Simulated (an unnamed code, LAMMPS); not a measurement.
## Glassy 72SiO2-16K2O-12SrO (mol %) (92 atoms): a reference run and its variants

Density of this cell: 2.57 g/cm³. The cell holds 92 atoms: 23 Si, 10 K, 4 Sr and 55 O. Its edges and angles: a = 11.353 Å, b = 11.353 Å, c = 11.353 Å, α = 90.0°, β = 90.0°, γ = 90.0°. 92 atoms (23 Si, 10 K, 4 Sr, 55 O) placed at random at 2.62 g/cm³, melted at 4000 K for 10 ps at fixed volume with the Morse and Coulomb pair potential with partial charges (Pedone, Malavasi, Menziani, Cormack and Segre, J. Phys. Chem. B 110, 11780 (2006)). Quenched from 1500 K to 300 K at 50 K/ps and fixed volume, held 10 ps at zero pressure, then minimised at fixed cell.

Geometry: as built.

Reference run: Kohn-Sham DFT, PBE, PAW (set soft_2), plane waves (unnamed code), cutoff 420 eV, Γ point, fixed occupations.

- r.m.s. force component: 0.9156 eV/Å
- pressure: 4.762 GPa
- gap (highest filled to lowest empty level): 2.19 eV
- SCF cycles: 9
- time: 3.9 min on 4 threads of Arm Neoverse V1, shared host

**Question.** The same geometry is run again with each of these changes. How far do the results move, and how long does each run take?
- functional PBEsol
- accuracy low
- functional revPBE
- functional r2SCAN (500 eV)
- cutoff 500 eV
- charge -1 (smearing 0.025 eV, spin polarised)
- accuracy = "low", basis.precision = "f64", hamiltonian.xc = "revpbe" and scf.eigensolver.kind = "davidson"

Each row is set against the plane-wave reference (Kohn-Sham DFT, PBE, PAW (set soft_2), plane waves; r.m.s. force component 0.916 eV/Å). Energies are set beside the reference only for runs with its functional, potentials and electron count. The program adds a Pulay correction for the finite basis to its stress, so pressure follows the cutoff otherwise than in a code without one. Times are for 4 threads of Arm Neoverse V1, shared host. The reference's time includes Bader charges and grids, which some other runs skip.

| run | Δ force, r.m.s. (meV/Å) | share of r.m.s. force (%) | Δ energy (meV/atom) | Δ pressure (GPa) | Δ gap (eV) | cycles | time | host memory (GiB) |
| --- | --- | --- | --- | --- | --- | --- | --- | --- |
| reference | - | - | - | - | - | 9 | 3.9 min | 1.8 |
| functional PBEsol | 59.5 | 6.50 | - | -2.39 | 0.0494 | 10 | 26 s | 1.8 |
| accuracy low | 0 | 0 | 0 | 0 | 0 | 9 | 26 s | 1.8 |
| functional revPBE | 50.5 | 5.52 | - | 2.14 | 0.173 | 10 | 28 s | 1.8 |
| functional r2SCAN (500 eV) | 154 | 16.8 | - | -3.67 | 0.479 | 10 | 72 s | 4.2 |
| cutoff 500 eV | 0.41 | 0.0448 | -3.26 | 0.0123 | 8.0e-4 | 9 | 34 s | 2.3 |
| charge -1 (smearing 0.025 eV, spin polarised) | 115 | 12.6 | - | - | - | 15 | 65 s | 3.0 |
| accuracy = "low", basis.precision = "f64", hamiltonian.xc = "revpbe" and scf.eigensolver.kind = "davidson" | 50.5 | 5.52 | - | 2.14 | 0.173 | 10 | 68 s | 1.9 |

Accuracy low had no effect here: forces stay within 0.002 meV/Å and the energy within 0.002 meV/atom. Among the changes of functional, dispersion, potentials or spin set against this reference that can be judged, functional r2SCAN (500 eV) moves the forces most, by 154 meV/Å r.m.s. (17 %). Left aside, for changing more than the model or being in doubt: accuracy = "low", basis.precision = "f64", hamiltonian.xc = "revpbe" and scf.eigensolver.kind = "davidson" (51 meV/Å). The setting cutoff 500 eV changes forces by 0.41 meV/Å r.m.s. 

[Hosts, paths, dates, database ids (printed as entryN), source tags and the programs' standing remarks are cut or masked in the printed files.]
